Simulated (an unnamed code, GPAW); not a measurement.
## Optical spectrum of MgCu2N2 (model structure), level by level

Settings are changed, step by step, from a base run on MgCu2N2 (model structure). The structure is a model built here, which may or may not match a known phase. It was built so: All Ca replaced by Mg and P replaced by N in the I4/mmm structure of CaCu2P2. The cell is first relaxed with the unnamed code.

Calculated with GPAW 26.7.0; DFT, PBE, plane-wave PAW (GPAW data sets), scalar-relativistic, RPA, optical limit.

**1. Starting point**

It takes space group I4/mmm (No. 139, tetragonal). Conventional cell: a = 3.417 Å, b = 3.417 Å, c = 8.249 Å, α = 90.00°, β = 90.00°, γ = 90.00°. Cu has 4 N at 2.02 Å nearest. Mg has 8 N at 2.61 Å and 8 Cu at 2.68 Å nearest. Nearest to N lie 1 N at 1.96 Å and 4 Cu at 2.02 Å and 4 Mg at 2.61 Å. All Ca replaced by Mg and P replaced by N in the I4/mmm structure of CaCu2P2. Farther neighbours and most contacts between anions are not listed.

As a file:

```cif
data_structure
_symmetry_space_group_name_H-M 'I4/mmm'
_symmetry_Int_Tables_number 139
_cell_length_a 3.4165
_cell_length_b 3.4165
_cell_length_c 8.2487
_cell_angle_alpha 90.000
_cell_angle_beta 90.000
_cell_angle_gamma 90.000
_cell_volume 96.28
loop_
_atom_site_label
_atom_site_type_symbol
_atom_site_symmetry_multiplicity
_atom_site_Wyckoff_symbol
_atom_site_fract_x
_atom_site_fract_y
_atom_site_fract_z
_atom_site_occupancy
Cu1 Cu 4 d 0.50000 0.00000 0.25000 1
Mg1 Mg 2 a 0.00000 0.00000 0.00000 1
N1 N 4 e 0.00000 0.00000 0.38122 1
```

**2. Relaxation**

The structure was built or cut out here, so it is relaxed before any spectrum is computed.

This step: DFT, PBE, plane-wave PAW, default files, scalar-relativistic, relaxation (unnamed code).

Contents of input.yaml:

```yaml
crystal:
  lattice:
    - [-1.70827229, 1.70827229, 4.12433208]
    - [1.70827229, -1.70827229, 4.12433208]
    - [1.70827229, 1.70827229, -4.12433208]
  atoms:
    - { symbol: Cu, position: [0.25, 0.75, 0.5] }
    - { symbol: Cu, position: [0.75, 0.25, 0.5] }
    - { symbol: Mg, position: [0.0, 0.0, 0.0] }
    - { symbol: "N", position: [0.38122115, 0.38122115, 0.0] }
    - { symbol: "N", position: [0.61877885, 0.61877885, 0.0] }
kpoints:
  mp_grid: { grid: [9, 9, 9] }
scf:
  occupations: { method: fermi_dirac, width: 0.05 }
hamiltonian:
  xc: pbe
output:
  forces: true
  stress: true
relax:
  f_tol: 0.02
  max_steps: 50
  cell: {}
```

Launch:

```console
$ dft run input.yaml --threads 1 --pin off --max-ram 4096MiB --backend cpu --events-out ev --progress --plain --runs-dir out
```

Numbers of over 12 decimals in the logs are rounded to 6 here.

Log:

```text
Engine: dft, aarch64-unknown-linux-gnu
Pseudopotentials: kind: paw
Pseudopotential: Cu, paw, valence charge 19, recommended cutoff 420 eV (normal), Cu.paw
Pseudopotential: Mg, paw, valence charge 10, recommended cutoff 420 eV (normal), Mg.paw
Pseudopotential: N, paw, valence charge 5, recommended cutoff 420 eV (normal), N.paw
Functional definition: PBE
  parameter kappa = 0.804
[...]
cell:  # Å, volume = 54.8970 Å³
    - [-1.684640, 1.684640, 4.835869]
    - [1.684640, -1.684640, 4.835869]
    - [1.684640, 1.684640, -4.835869]
  atoms:
    - { symbol: Cu, position: [0.25, 0.75, 0.5] }
    - { symbol: Cu, position: [0.75, 0.25, 0.5] }
    - { symbol: Mg, position: [-1.4721249521495431e-19, -1.4721249521495398e-19, 0] }
    - { symbol: N, position: [0.379433, 0.379433, 0] }
    - { symbol: N, position: [0.620567, 0.620567, 0] }
[key lines of the parts left out:]
SCF converged after 6 iterations
Free energy (F): -15938.952050 eV
Fermi energy:    12.256665 eV
P = ⅓ Tr σ = 0.0006 GPa (0.006 kbar)
```

Elapsed: 92 s, on 1 thread of Arm Neoverse V2, shared host; peak memory 0.44 GiB.

The steps of the relaxation:

| step | energy less that of the first step (eV) | largest force component (eV/Å) | pressure (GPa) | volume (Å³) |
| --- | --- | --- | --- | --- |
| 1 | 0.0000 | 1.1282 | 21.05 | 48.14 |
| 2 | -0.2966 | 0.6283 | 10.06 | 50.75 |
| 3 | -0.4519 | 0.1506 | 1.05 | 53.36 |
| 4 | -0.4934 | 0.0122 | -0.93 | 54.04 |
| 5 | -0.4955 | 0.0206 | 0.30 | 53.60 |
| 6 | -0.4955 | 0.0010 | 0.00 | 53.67 |
| 7* | -0.5441 | 0.0344 | 1.19 | 53.67 |
| 8 | -0.5559 | 0.0272 | 0.54 | 54.29 |
| 9 | -0.5573 | 0.0237 | 0.21 | 54.89 |
| 10 | -0.5575 | 0.0096 | -0.12 | 54.90 |
| 11 | -0.5576 | 0.0007 | 0.01 | 54.87 |
| 12* | -0.5616 | 0.0001 | 0.02 | 54.87 |
| 13 | -0.5616 | 0.0002 | 0.00 | 54.90 |
| 14* | -0.5617 | 0.0003 | 0.00 | 54.90 |

Relaxation steps marked * repeat the geometry before them on a plane-wave basis chosen anew for their cell, so energy and pressure can jump there.

Forces are held to the 16 operations that the run works with; a distortion that breaks them can't arise in this run.

| cell as run | before | after | change |
| --- | --- | --- | --- |
| a (Å) | 4.780 | 5.391 | +12.8 % |
| b (Å) | 4.780 | 5.391 | +12.8 % |
| c (Å) | 4.780 | 5.391 | +12.8 % |
| α (°) | 138.12 | 143.58 | +4.0 % |
| β (°) | 138.12 | 143.58 | +4.0 % |
| γ (°) | 60.72 | 52.46 | -13.6 % |
| volume (Å³/atom) | 9.63 | 10.98 | +14.0 % |

The atoms that moved most (Å, as changes of fractional coordinates times the final cell):

| atom | dx | dy | dz | length |
| --- | --- | --- | --- | --- |
| N4 | 0.000 | 0.000 | -0.017 | 0.017 |
| N5 | 0.000 | 0.000 | 0.017 | 0.017 |

Final coordinates:

```xyz
5
Lattice="-1.6846 1.6846 4.8359 1.6846 -1.6846 4.8359 1.6846 1.6846 -4.8359" Properties=species:S:1:pos:R:3 pbc="T T T"
Cu    1.6846    0.0000    2.4179
Cu    0.0000    1.6846    2.4179
Mg    0.0000    0.0000    0.0000
N     0.0000    0.0000    3.6698
N     0.0000    0.0000    6.0020
```

The relaxation ends with a largest force component of 2.6e-4 eV/Å and a pressure of 0.00 GPa.

**3. Ground state**

First the ground state: is it a metal or has it a gap?

This step: DFT, PBE, plane-wave PAW (GPAW data sets), scalar-relativistic, ground state (GPAW 26.7.0).

Contents of gs.py:

```python
from ase import Atoms
from ase.dft.bandgap import bandgap
from gpaw import GPAW, PW, FermiDirac

atoms = Atoms(['Cu', 'Cu', 'Mg', 'N', 'N'],
              cell=[[-1.684640381200, 1.684640381200, 4.835868676500],
                    [1.684640381200, -1.684640381200, 4.835868676500],
                    [1.684640381200, 1.684640381200, -4.835868676500]],
              scaled_positions=[[0.250000000000, 0.750000000000, 0.500000000000],
                                [0.750000000000, 0.250000000000, 0.500000000000],
                                [1.000000000000, 1.000000000000, 0.000000000000],
                                [0.379432597800, 0.379432597800, 0.000000000000],
                                [0.620567402200, 0.620567402200, 0.000000000000]],
              pbc=[True, True, True])
atoms.calc = GPAW(mode=PW(450), xc='PBE', kpts={'size': (9, 9, 9), 'gamma': True},
                  occupations=FermiDirac(0.05), maxiter=150, txt='gs.txt')
print('energy (eV)', atoms.get_potential_energy())
print('Fermi level (eV)', atoms.calc.get_fermi_level())
print('valence electrons', atoms.calc.get_number_of_electrons())
print('gap (eV)', bandgap(atoms.calc, output=None)[0])
print('direct gap (eV)', bandgap(atoms.calc, direct=True, output=None)[0])
atoms.calc.write('gs.gpw')
```

Launch:

```console
$ OMP_NUM_THREADS=1 python gs.py
```

Log:

```text
__  _  _
 | _ |_)|_||  |
 |__||  | ||/\| - 26.7.0

Versions:
  Python: 3.12.14
  ASE:    3.29.0
  Numpy:  2.5.5
  Scipy:  1.18.1
  Libxc:  7.0.0

Input parameters:
  mode=PW(ecut=450.000000),
  kpts=MonkhorstPack(size=(9, 9, 9), gamma=True),
  maxiter=150,
  occupations=Occupations(name='fermi-dirac', width=0.05, fixmagmom=False),
  xc=XC(name='PBE')

Diagonalizing LCAO Hamiltonian
Converting LCAO to pw mode

       Mg
[...]
| band index |      eig [eV] | occ [0-2] |
|          0 |       -69.314 |     2.000 |
|        ... |               |           |
|         14 |         4.818 |     2.000 |
|         15 |         5.382 |     2.000 |
[...]
|         28 |        17.012 |     0.000 |
|         29 |        18.266 |     0.000 |

No gap
No difference between direct/indirect transitions

--- standard output ---
energy (eV) -20.464810
Fermi level (eV) 7.421307
valence electrons 42.0
gap (eV) 0.0
direct gap (eV) 0.0
[key lines of the parts left out:]
Converged in 11 steps
Free energy:     -20.473946
dipole moment: (-2.418647, -2.418647, -6.942882)  # |e|*Ang
```

This step gave:

| Item | Value |
| --- | --- |
| energy | -20.46 eV |
| Fermi energy | 7.421 eV |
| electrons | 42 |

There are states at the Fermi level within the smearing, so the occupations stay smeared and the carriers get a Drude term.

**4. Bands for the response**

The response needs many more empty bands than the density does.

This step: DFT, PBE, plane-wave PAW (GPAW data sets), scalar-relativistic, bands at fixed density (GPAW 26.7.0).

Contents of nscf.py:

```python
from ase.dft.bandgap import bandgap
from gpaw import GPAW, FermiDirac

calc = GPAW('gs.gpw').fixed_density(kpts={'size': (14, 14, 14), 'gamma': True}, nbands=48, convergence={'bands': 42},
                                    occupations=FermiDirac(0.05), txt='nscf.txt')
print('gap (eV)', bandgap(calc, output=None)[0])
print('direct gap (eV)', bandgap(calc, direct=True, output=None)[0])
print('top band over the Fermi level (eV)', min(calc.get_eigenvalues(kpt=k)[41] for k in range(len(calc.get_ibz_k_points()))) - calc.get_fermi_level())
calc.write('full.gpw', mode='all')
```

Launch:

```console
$ OMP_NUM_THREADS=1 python nscf.py
```

Log:

```text
Diagonalizing LCAO Hamiltonian
Converting LCAO to pw mode
convergence criteria:
- Maximum integral of absolute [eigenst]ate change: 4e-08 eV^2 / valence electron
maximum number of iterations: 150

SCF iterations
|iter     |      energy | eigst |  dens |
|iter:   1||             | +2.72 |       |
|iter:   2||             | +1.71 |       |
|iter:   3||             | +0.86 |       |
[...]
|iter:  11||             | -5.99 |       |
|iter:  12||             | -6.84 |       |
|iter:  13||             | -7.44c|       |
SCF steps: 13
  __  _  _
 | _ |_)|_||  |
 |__||  | ||/\| - 26.7.0

Versions:
  Python: 3.12.14
  ASE:    3.29.0
  Numpy:  2.5.5
  Scipy:  1.18.1
  Libxc:  7.0.0

Input parameters:
  mode=PW(ecut=450.000000),
  convergence={'bands': 42},
  gpts=array([27, 27, 27]),
  kpts=MonkhorstPack(size=(14, 14, 14), gamma=True),
  maxiter=150,
  nbands=48,
  occupations=Occupations(name='fermi-dirac', width=0.05, fixmagmom=False),
  parallel={},
  xc=XC(name='PBE')

--- standard output ---
gap (eV) 0.0
direct gap (eV) 0.0
top band over the Fermi level (eV) 20.701780
```

**5. Dielectric function, RPA**

Local fields let the induced charge screen the field inside the cell, which as a rule lowers ε, most along directions where the density is uneven.

This step: DFT, PBE, plane-wave PAW (GPAW data sets), scalar-relativistic, RPA, optical limit (GPAW 26.7.0).

Contents of df.py:

```python
from gpaw.response.df import DielectricFunction

df = DielectricFunction('full.gpw', frequencies={'type': 'nonlinear', 'domega0': 0.03, 'omega2': 8},
                        ecut=30,
                        eta=0.05,
                        nbands=42,
                        rate=0.05,
                        txt='df.txt')
for direction in ['x', 'z']:
    df.get_dielectric_function(xc='RPA', direction=direction, filename=f'df_{direction}.csv')
```

Launch:

```console
$ OMP_NUM_THREADS=1 python df.py
```

Log:

```text
Using integrator: PointIntegrator
NonLinearFrequencyDescriptor(from 0.000 to 102.839 eV, 543 points)
Nonperiodic BCs:  [False False False]
Using integrator: PointIntegrator
NonLinearFrequencyDescriptor(from 0.000 to 102.839 eV, 543 points)
Nonperiodic BCs:  [False False False]
Using integrator: PointIntegrator

Calculating chi0 body with:
    Ground state adapter containing:
    Number of spins: 1
    Number of kpoints: 2744
    Number of irreducible kpoints: 244
    Number of completely occupied states: 19
    Number of partially occupied states: 22

[...]
Integral kind: spectral function wings

Calculating drude chi0 with:
    Number of frequency points:543
    Plasma frequency decay rate: 0.05 eV

    Ground state adapter containing:
    Number of spins: 1
    Number of kpoints: 2744
    Number of irreducible kpoints: 244
    Number of completely occupied states: 19
    Number of partially occupied states: 22

Symmetries of q_c:
    Direct symmetries (Uq -> q): 16
    Indirect symmetries (TUq -> q): 0
In total 16 allowed symmetries.

244 groups of equivalent kpoints. 91.107872% reduction.

Integral kind: intraband
Plasma frequency:
[[3.98-0.j 0.  +0.j 0.  +0.j]
 [0.  +0.j 3.98-0.j 0.  +0.j]
 [0.  +0.j 0.  +0.j 2.8 +0.j]]
```

The Im ε has structure finer than the step of the table below, so its rows give means over 0.5 eV, whole bins alone (the curve runs from 0.305 to 20.7 eV). Peaks (eV: height): E ∥ x 0.94: 18.8, 2.86: 9.42, 4.98: 6.32; E ∥ z 1.04: 84.1.

Sum at mesh points, not converged in k. Table of Im ε by photon energy; means over each step:

| photon energy (eV) | E ∥ x | E ∥ z |
| --- | --- | --- |
| 1.0 | 16.1 | 69.3 |
| 1.5 | 8.34 | 38.4 |
| 2.0 | 3.96 | 11.3 |
| 2.5 | 7.69 | 5.84 |
| 3.0 | 7.56 | 3.54 |
| 3.5 | 6.79 | 4.39 |
| 4.0 | 4.77 | 3.85 |
| 4.5 | 4.25 | 3.26 |
| 5.0 | 5.66 | 3.07 |
| 5.5 | 4.50 | 3.02 |
| 6.0 | 4.36 | 2.19 |
| 6.5 | 5.59 | 3.44 |
| 7.0 | 5.15 | 4.08 |
| 7.5 | 5.63 | 3.70 |
| 8.0 | 4.97 | 3.63 |
| 8.5 | 3.95 | 3.08 |
| 9.0 | 3.31 | 2.98 |
| 9.5 | 3.52 | 2.58 |
| 10.0 | 3.57 | 3.38 |
| 10.5 | 3.49 | 3.10 |
| 11.0 | 2.93 | 2.33 |
| 11.5 | 2.61 | 1.60 |
| 12.0 | 2.42 | 1.61 |
| 12.5 | 1.80 | 1.46 |
| 13.0 | 1.52 | 1.42 |
| 13.5 | 1.48 | 1.36 |
| 14.0 | 1.32 | 1.17 |
| 14.5 | 1.13 | 1.05 |
| 15.0 | 0.906 | 1.05 |
| 15.5 | 0.845 | 1.15 |
| 16.0 | 0.857 | 1.24 |
| 16.5 | 0.781 | 1.02 |
| 17.0 | 0.658 | 0.856 |
| 17.5 | 0.583 | 0.761 |
| 18.0 | 0.550 | 0.729 |
| 18.5 | 0.554 | 0.690 |
| 19.0 | 0.533 | 0.623 |
| 19.5 | 0.477 | 0.580 |
| 20.0 | 0.423 | 0.584 |

**6. ALDA kernel**

ALDA on top of RPA lets exchange and correlation respond too.

This step: DFT, PBE, plane-wave PAW (GPAW data sets), scalar-relativistic, linear-response TDDFT with the ALDA kernel, optical limit (GPAW 26.7.0).

df.py: that of step 5 with these lines changed.

```diff
@@ -8,3 +8,3 @@
                         txt='df.txt')
-for direction in ['x', 'z']:
-    df.get_dielectric_function(xc='RPA', direction=direction, filename=f'df_{direction}.csv')
+for direction in ['x']:
+    df.get_dielectric_function(xc='ALDA', direction=direction, filename=f'df_{direction}.csv')
```

Launch:

```console
$ OMP_NUM_THREADS=1 python df.py
```

Log:

```text
Using integrator: PointIntegrator
NonLinearFrequencyDescriptor(from 0.000 to 102.839 eV, 543 points)
Nonperiodic BCs:  [False False False]
Using integrator: PointIntegrator
NonLinearFrequencyDescriptor(from 0.000 to 102.839 eV, 543 points)
Nonperiodic BCs:  [False False False]
Using integrator: PointIntegrator

Calculating chi0 body with:
    Ground state adapter containing:
    Number of spins: 1
    Number of kpoints: 2744
    Number of irreducible kpoints: 244
    Number of completely occupied states: 19
    Number of partially occupied states: 22

[...]
Integral kind: spectral function wings

Calculating drude chi0 with:
    Number of frequency points:543
    Plasma frequency decay rate: 0.05 eV

    Ground state adapter containing:
    Number of spins: 1
    Number of kpoints: 2744
    Number of irreducible kpoints: 244
    Number of completely occupied states: 19
    Number of partially occupied states: 22

Symmetries of q_c:
    Direct symmetries (Uq -> q): 16
    Indirect symmetries (TUq -> q): 0
In total 16 allowed symmetries.

244 groups of equivalent kpoints. 91.107872% reduction.

Integral kind: intraband
Plasma frequency:
[[3.98-0.j 0.  +0.j 0.  +0.j]
 [0.  +0.j 3.98-0.j 0.  +0.j]
 [0.  +0.j 0.  +0.j 2.8 +0.j]]
```

The Im ε has structure finer than the step of the table below, so its rows give means over 1 eV, whole bins alone (the curve runs from 0.305 to 20.7 eV). Peaks (eV: height): base run 0.9: 18.8, 2.9: 9.42, 5.0: 6.32; ALDA kernel 0.9: 18.9, 2.9: 9.62, 5.0: 6.56.

The runs together. Table of Im ε by photon energy; means over each step:

| photon energy (eV) | base run | ALDA kernel |
| --- | --- | --- |
| 1 | 15.4 | 15.4 |
| 2 | 5.24 | 5.33 |
| 3 | 7.49 | 7.66 |
| 4 | 5.18 | 5.33 |
| 5 | 5.15 | 5.34 |
| 6 | 4.62 | 4.76 |
| 7 | 5.39 | 5.51 |
| 8 | 4.91 | 4.95 |
| 9 | 3.45 | 3.50 |
| 10 | 3.65 | 3.66 |
| 11 | 2.96 | 2.99 |
| 12 | 2.29 | 2.31 |
| 13 | 1.57 | 1.58 |
| 14 | 1.31 | 1.32 |
| 15 | 0.922 | 0.931 |
| 16 | 0.850 | 0.852 |
| 17 | 0.661 | 0.657 |
| 18 | 0.555 | 0.552 |
| 19 | 0.533 | 0.518 |
| 20 | 0.449 | 0.445 |

**7. Broadening, 0.3 eV**

The broadening is typed; it stands in for lifetimes and for the finite mesh, and it sets peak heights.

This step: DFT, PBE, plane-wave PAW (GPAW data sets), scalar-relativistic, RPA, optical limit (GPAW 26.7.0).

Contents of df.py:

```python
from gpaw.response.df import DielectricFunction

df = DielectricFunction('full.gpw', frequencies={'type': 'nonlinear', 'domega0': 0.03, 'omega2': 8},
                        ecut=30,
                        eta=0.3,
                        nbands=42,
                        rate=0.05,
                        txt='df.txt')
for direction in ['x']:
    df.get_dielectric_function(xc='RPA', direction=direction, filename=f'df_{direction}.csv')
```

Launch:

```console
$ OMP_NUM_THREADS=1 python df.py
```

Log:

```text
Using integrator: PointIntegrator
NonLinearFrequencyDescriptor(from 0.000 to 102.839 eV, 543 points)
Nonperiodic BCs:  [False False False]
Using integrator: PointIntegrator
NonLinearFrequencyDescriptor(from 0.000 to 102.839 eV, 543 points)
Nonperiodic BCs:  [False False False]
Using integrator: PointIntegrator

Calculating chi0 body with:
    Ground state adapter containing:
    Number of spins: 1
    Number of kpoints: 2744
    Number of irreducible kpoints: 244
    Number of completely occupied states: 19
    Number of partially occupied states: 22

[...]
Integral kind: spectral function wings

Calculating drude chi0 with:
    Number of frequency points:543
    Plasma frequency decay rate: 0.05 eV

    Ground state adapter containing:
    Number of spins: 1
    Number of kpoints: 2744
    Number of irreducible kpoints: 244
    Number of completely occupied states: 19
    Number of partially occupied states: 22

Symmetries of q_c:
    Direct symmetries (Uq -> q): 16
    Indirect symmetries (TUq -> q): 0
In total 16 allowed symmetries.

244 groups of equivalent kpoints. 91.107872% reduction.

Integral kind: intraband
Plasma frequency:
[[3.98-0.j 0.  +0.j 0.  +0.j]
 [0.  +0.j 3.98-0.j 0.  +0.j]
 [0.  +0.j 0.  +0.j 2.8 +0.j]]
```

The Im ε has structure finer than the step of the table below, so its rows give means over 0.5 eV, whole bins alone (the curve runs from 0.305 to 20.7 eV). Peaks (eV: height): base run 0.94: 18.8, 2.86: 9.42, 4.98: 6.32; broadening, 0.3 eV 2.78: 7.13.

The runs together. The Im ε by photon energy; means over each step:

| photon energy (eV) | base run | broadening, 0.3 eV |
| --- | --- | --- |
| 1.0 | 16.1 | 12.3 |
| 1.5 | 8.34 | 7.91 |
| 2.0 | 3.96 | 5.50 |
| 2.5 | 7.69 | 6.64 |
| 3.0 | 7.56 | 6.76 |
| 3.5 | 6.79 | 6.10 |
| 4.0 | 4.77 | 5.03 |
| 4.5 | 4.25 | 4.60 |
| 5.0 | 5.66 | 5.00 |
| 5.5 | 4.50 | 4.61 |
| 6.0 | 4.36 | 4.56 |
| 6.5 | 5.59 | 5.01 |
| 7.0 | 5.15 | 5.03 |
| 7.5 | 5.63 | 5.11 |
| 8.0 | 4.97 | 4.65 |
| 8.5 | 3.95 | 3.96 |
| 9.0 | 3.31 | 3.50 |
| 9.5 | 3.52 | 3.45 |
| 10.0 | 3.57 | 3.44 |
| 10.5 | 3.49 | 3.25 |
| 11.0 | 2.93 | 2.89 |
| 11.5 | 2.61 | 2.59 |
| 12.0 | 2.42 | 2.30 |
| 12.5 | 1.80 | 1.90 |
| 13.0 | 1.52 | 1.62 |
| 13.5 | 1.48 | 1.49 |
| 14.0 | 1.32 | 1.33 |
| 14.5 | 1.13 | 1.15 |
| 15.0 | 0.906 | 0.987 |
| 15.5 | 0.845 | 0.905 |
| 16.0 | 0.857 | 0.868 |
| 16.5 | 0.781 | 0.794 |
| 17.0 | 0.658 | 0.698 |
| 17.5 | 0.583 | 0.628 |
| 18.0 | 0.550 | 0.589 |
| 18.5 | 0.554 | 0.572 |
| 19.0 | 0.533 | 0.546 |
| 19.5 | 0.477 | 0.502 |
| 20.0 | 0.423 | 0.473 |

(Part 1 of 2 ends here.)

[Machine, clock and banner lines and Python warnings are left out of the logs.]

[Logs are printed without paths, hosts, clocks, repeated set-up lines and the standing remarks that a program may print on its own settings, such as how far it seeks lower states.]

[Hosts, paths, dates, database ids (printed as entryN), source tags and the programs' standing remarks are cut or masked in the printed files.]
